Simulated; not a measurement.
Related calculations, starting from Cs2PbI2Cl2 (I4/mmm).

```
Cs Pb I Cl
1.0
    -2.88390    2.88390    9.74281
     2.88390   -2.88390    9.74281
     2.88390    2.88390   -9.74281
Cs Pb I Cl
2 1 2 2
Direct
  0.36865 0.36865 0.00000
  0.63135 0.63135 0.00000
  0.00000 0.00000 0.00000
  0.16633 0.16633 0.00000
  0.83367 0.83367 0.00000
  0.50000 0.00000 0.50000
  0.00000 0.50000 0.50000
```

The cell and positions are those that the Materials Project relaxed with its own functionals (PBE, PBE+U or r2SCAN), kept fixed. Spin-orbit coupling is left out unless a run names it.

Gaps on one mesh (4×4×4 mesh, 1090 empty bands, screening to 130 eV, PAW set soft_1 files) as the start is changed. Program: an electronic-structure code.

```tsv
run	exact-exchange fraction	start gap (eV)	G0W0 gap (eV)
PBE	0	2.516	4.046
PBE with 15 % exact exchange	0.15	3.349	4.427
PBE with 30 % exact exchange	0.3	4.212	4.749
PBE with 40 % exact exchange	0.4	4.802	4.951
```

Fit the last column against the exact-exchange fraction by a straight line and predict the withheld run, PBE with 35 % exact exchange (exact-exchange fraction = 0.35). How good is the prediction?

Least squares: the means are x = 0.2125 and y = 4.543 eV; Σ(x − x̄)(y − ȳ) = 0.2076 and Σ(x − x̄)² = 0.09187, so the slope is 2.259.

G0W0: 4.063 +2.2592 x eV, with an r.m.s. residual of 0.018 eV. It predicts 4.854 eV; the run gave 4.852 eV, a miss of −0.002 eV, 0 % of the range of the series. The miss is well under the scatter of the fit, which is partly luck.

The start's gap rises by 5.71 eV per unit and the G0W0 gap by 2.26 eV, 40 % of it: G0W0 removes part of the dependence on its start, not all.

Limits: not at the basis limit; no spin-orbit coupling.

Wall times in the study that this comes from, which may hold more runs than are used here (G0W0, Cs2PbI2Cl2, 7 atoms, k-mesh 4×4×4, cutoff 420 eV, 1090 empty bands, screening cutoff 130 eV, contour deformation), all on 1 × NVIDIA H100 80GB HBM3 (shared by up to 6 runs) with 2 threads of AMD EPYC 7R13 (Zen 3), shared host:

| level | runs | wall time |
| --- | --- | --- |
| PBE | 1 | 2.9 min |
| PBE-type hybrid | 4 | 8.1 to 8.8 min each |

[Paths, hosts, dates, memory and timing lines, banners, echoed tables and standing remarks are left out of the program output.]

[Logs are printed without paths, hosts, clocks, repeated set-up lines and the standing remarks that a program may print on its own settings, such as how far it seeks lower states.]

[Runs of the session that timed out or met a known fault of the program may be left out.]

[Cells called generated may have been cut or substituted from an entry of the Crystallography Open Database or the Materials Project.]

[Hosts, paths, dates, database ids (printed as entryN), source tags and the programs' standing remarks are cut or masked in the printed files.]
